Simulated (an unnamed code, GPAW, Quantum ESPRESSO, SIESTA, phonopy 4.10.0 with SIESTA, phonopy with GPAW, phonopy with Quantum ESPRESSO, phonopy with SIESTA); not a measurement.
# Mg (Magnesium): bases and programs for finite displacements, part 2 of 2

How far do programs and bases agree on the phonons of Mg (Magnesium)?

Quantum ESPRESSO 7.5; DFT LDA, scalar-relativistic, plane waves, JTH PAW pseudopotentials (first level; the others are named where they enter).

So far, highest frequency (cm⁻¹): step 5 (from forces to phonons, Quantum ESPRESSO LDA (own cell)) 257; step 8 (from forces to phonons, GPAW LDA (own cell)) 259.

## 11. Forces on displaced supercells, SIESTA LDA DZP (own cell)

File forces.py:

```python
import os
import numpy as np
from ase.io import read, write
from ase.units import Rydberg
from ase.calculators.siesta import Siesta
from ase.calculators.siesta.parameters import Species
from glob import glob

def calculator(label):
    return Siesta(label='siesta', directory=label, command='mpirun -n 4 siesta < PREFIX.fdf > PREFIX.out', xc='PW92', basis_set='DZP',
                  energy_shift=0.005 * Rydberg, mesh_cutoff=800 * Rydberg, spin='non-polarized', pseudo_path=os.path.abspath('pseudo'), symlink_pseudos=True,
                  species=[Species(symbol=e, basis_set='DZP', pseudopotential=e + '.psml') for e in ['Mg']],
                  fdf_arguments={'kgrid.MonkhorstPack': ['7 0 0 0.0', '0 7 0 0.0', '0 0 4 0.0'], 'SCF.DM.Tolerance': 1e-6, 'MaxSCFIterations': 200, 'SCF.MustConverge': True,
                                 'ElectronicTemperature': '0.1 eV', 'SCF.Mixer.Weight': 0.2, 'SCF.Mixer.History': 8, 'Diag.ParallelOverK': True,
                                 'Grid.CellSampling': ['0.5 0.5 0.0', '0.5 0.0 0.5', '0.0 0.5 0.5']})

forces = []
for name in sorted(glob('POSCAR-*')):
    atoms = read(name, format='vasp')
    atoms.calc = calculator(name.replace('POSCAR', 'disp'))
    forces.append(atoms.get_forces())
    print(name, 'energy', round(atoms.get_potential_energy(), 6), 'eV  largest force', round(float(abs(forces[-1]).max()), 5), 'eV/A', flush=True)
np.save('forces.npy', np.array(forces))
```

File POSCAR:

```
Mg
 1.0000000000000000
     3.2139341634585694    0.0000000000000000    0.0000000000000000
    -1.6069670817292845    2.7833486316458096    0.0000000000000000
     0.0000000000000000    0.0000000000000000    5.2531067999999994
 Mg 
   2
Direct
  0.3333333333333333  0.6666666666666666  0.2500000000000000
  0.6666666666666666  0.3333333333333333  0.7500000000000000
```

File displace.py:

```python
import phonopy
from phonopy.interface.calculator import read_crystal_structure, write_supercells_with_displacements

cell, info = read_crystal_structure('POSCAR', interface_mode='vasp')
ph = phonopy.Phonopy(cell, supercell_matrix=[2, 2, 2], primitive_matrix='P')
ph.generate_displacements(distance=0.02)
write_supercells_with_displacements('vasp', ph.supercell, ph.supercells_with_displacements)
ph.save('phonopy_disp.yaml')
print(len(ph.supercells_with_displacements), 'displaced supercells of', len(ph.supercell), 'atoms')
```

Run with:

```sh
> python displace.py
> python forces.py
```

Numbers from this step:

```
net force left over, by displaced cell : 4.00e-5 eV/Å
```

The largest force component is 0.057 eV/Å.

## 12. From forces to phonons, SIESTA LDA DZP (own cell)

File phonons.py:

```python
import numpy as np
import phonopy

ph = phonopy.load('phonopy_disp.yaml', produce_fc=False, is_nac=False)
f = np.load('forces.npy')
ph.forces = f - f.mean(axis=1, keepdims=True)
ph.produce_force_constants()
ph.symmetrize_force_constants()
ph.run_mesh([2, 2, 2], is_gamma_center=True)
for q, w, x in zip(ph.mesh.qpoints, ph.mesh.weights, ph.mesh.frequencies):
    print('q', np.round(q, 4), 'weight', w, 'THz', np.round(x, 3))
ph.run_mesh([15, 15, 15], is_gamma_center=True)
ph.run_thermal_properties(temperatures=[100, 300], cutoff_frequency=0.05)
for t, F, S, C in zip(*ph.thermal_properties.thermal_properties):
    print(f'T {t:.0f} K  F {F:.3f} kJ/mol  S {S:.3f} J/K/mol  Cv {C:.3f} J/K/mol')
```

Run with:

```sh
> python phonons.py
```

Numbers from this step:

```
highest optical zone-centre mode (no LO-TO term)                   : 274.4 cm⁻¹
lowest optical zone-centre mode                                    : 130.0 cm⁻¹
lowest mode on the q mesh (acoustic ones at the zone centre apart) : 95.09 cm⁻¹
```

No LO-TO term; unit eigenvectors of the mass-weighted matrix. Modes at Γ:

```tsv
mode	frequency (cm⁻¹)
1	0.0
2	0.0
3	0.0
4	130.0
5	130.0
6	274.4
```

Frequencies (cm⁻¹) at each irreducible wavevector; negative means imaginary. Frequencies by wavevector:

```tsv
q (fractions)	star	mode 1	mode 2	mode 3	mode 4	mode 5	mode 6
0 0 0	1	0	0	0	130	130	274.4
-0.5 0 0	3	130.3	144.8	204.7	227.8	260.9	266.1
0 0 -0.5	1	95.09	95.09	95.09	95.09	195.5	195.5
-0.5 0 -0.5	3	170.6	170.6	170.6	170.6	280.1	280.1
```

The top of the spectrum, reached at another wavevector, goes from 257 cm⁻¹ in the first level to 281 cm⁻¹, in a cell 8.3 % larger.

## 13. Side by side: Quantum ESPRESSO LDA JTH PAW 50 (own cell) and SIESTA LDA DZP (own cell)

Modes are paired by rank here, not by symmetry.

Numbers from this step:

* root-mean-square difference: 15.33 cm⁻¹
* largest difference: 33.27 cm⁻¹
* root-mean-square difference on the path: 16.5 cm⁻¹
* largest difference on the path: 33.3 cm⁻¹

The 12 of 21 modes that differ most. Frequencies side by side:

```tsv
q (reciprocal lattice)	mode	Quantum ESPRESSO LDA JTH PAW 50 (own cell) (cm⁻¹)	SIESTA LDA DZP (own cell) (cm⁻¹)
0 0 0	6	257.3	274.4
-0.5 0 0	2	138.7	144.8
-0.5 0 0	3	188.9	204.7
-0.5 0 0	4	208.3	227.8
-0.5 0 0	5	227.6	260.9
-0.5 0 0	6	240	266.1
-0.5 0 -0.5	1	158	170.6
-0.5 0 -0.5	2	158	170.6
-0.5 0 -0.5	3	162.1	170.6
-0.5 0 -0.5	4	162.1	170.6
-0.5 0 -0.5	5	251.5	280.1
-0.5 0 -0.5	6	251.5	280.1
```

Lines: Quantum ESPRESSO LDA JTH PAW 50 (own cell). Phonon branches along the path, in cm⁻¹:

```tsv
point	branch 1	branch 2	branch 3	branch 4	branch 5	branch 6
Γ	0	0	0	130	130	257
halfway	84	88	158	162	196	240
M	125	139	189	208	228	240
halfway	150	152	200	200	221	236
K	176	176	186	210	210	232
halfway	97	112	158	187	202	234
Γ	0	0	0	130	130	257
halfway	54	54	106	122	122	241
A	96	96	96	96	190	190
halfway	131	131	150	150	212	212
L	158	158	162	162	252	252
halfway	150	150	187	187	246	246
H	148	148	209	209	237	237
halfway	138	138	160	160	218	218
A	96	96	96	96	190	190
L	158	158	162	162	252	252
halfway	135	144	180	189	238	250
M	125	139	189	208	228	240
H	148	148	209	209	237	237
halfway	160	160	192	225	226	226
K	176	176	186	210	210	232
```

The same for SIESTA LDA DZP (own cell):

```tsv
point	branch 1	branch 2	branch 3	branch 4	branch 5	branch 6
Γ	0	0	0	130	130	274
M	130	145	205	228	261	266
K	190	190	210	234	234	255
Γ	0	0	0	130	130	274
A	95	95	95	95	196	196
L	170	170	171	171	280	280
H	156	156	233	233	261	261
A	95	95	95	95	196	196
L	170	170	171	171	280	280
M	130	145	205	228	261	266
H	156	156	233	233	261	261
K	190	190	210	234	234	255
```

Differences on the mesh leave out the acoustic modes at Γ and count each listed wavevector once.

The largest difference on the solved modes is 33.3 cm⁻¹, 13 % of the first level's highest frequency, between 228 and 261 cm⁻¹ as paired by rank.

## 14. The ladder

Results are set side by side.

No LO-TO term in any row. Ladder, by row:

```tsv
level	volume (Å³/atom)	highest (cm⁻¹)	mean of the real modes (cm⁻¹)	deepest imaginary point, path included (cm⁻¹; 0: none)	zero-point energy (eV/cell)	supercell
Quantum ESPRESSO LDA JTH PAW 50 (own cell)	21.69	257.3	174.3	0	0.06482	2x2x2
GPAW LDA 650 (own cell)	21.63	258.6	174.5	0	0.06492	2x2x2
SIESTA LDA DZP (own cell)	23.5	281	188.7	0	0.0702	2x2x2
```

The highest mode spans 257.3 to 281.0 cm⁻¹ over the rows.

## 15. Results

* space group after relaxation: P6_3/mmc
* highest optical zone-centre mode (no LO-TO term) (first level): 257.3 cm⁻¹
* lowest mode on the q mesh (acoustic ones at the zone centre apart) (first level): 96.2 cm⁻¹
* highest frequency, Quantum ESPRESSO LDA JTH PAW 50 (own cell): 257.3 cm⁻¹
* highest frequency, GPAW LDA 650 (own cell): 258.6 cm⁻¹
* highest frequency, SIESTA LDA DZP (own cell): 281 cm⁻¹

What this shows: Each in its own relaxed cell, GPAW LDA 650 misses Quantum ESPRESSO LDA JTH PAW 50 by 0.22 %, and SIESTA LDA DZP, the farthest, misses it by 6.0 % of its highest frequency (root mean square). With Quantum ESPRESSO LDA, Mg (Magnesium) is stable on the wavevectors solved, and its spectrum reaches 257 cm⁻¹. GPAW LDA 650 (own cell) and SIESTA LDA DZP (own cell) stand 5.9 % apart by the same measure. Where modes are paired by rank, a crossing of modes can hide larger changes than these shares show. These are harmonic frequencies at zero temperature: anharmonic shifts and linewidths and thermal expansion are left out. In a metal the frequencies hang on the k mesh and the smearing, most of all near Kohn anomalies. The unnamed code's run uses PAW files made for PBE under another functional. The q mesh stands for a supercell only 6.3 Å across, so branches between the solved wavevectors are rough. The electrons are smeared by 0.1 eV in the forces, which acts like an electron temperature; in a metal or semimetal, modes can move by several per cent with it and with the k mesh.

[Host names and launcher messages were left out of these logs when they were recorded.]

[Logs are printed without paths, hosts, clocks, repeated set-up lines and the standing remarks that a program may print on its own settings, such as how far it seeks lower states.]

[Hosts, paths, dates, database ids (printed as entryN), source tags and the programs' standing remarks are cut or masked in the printed files.]
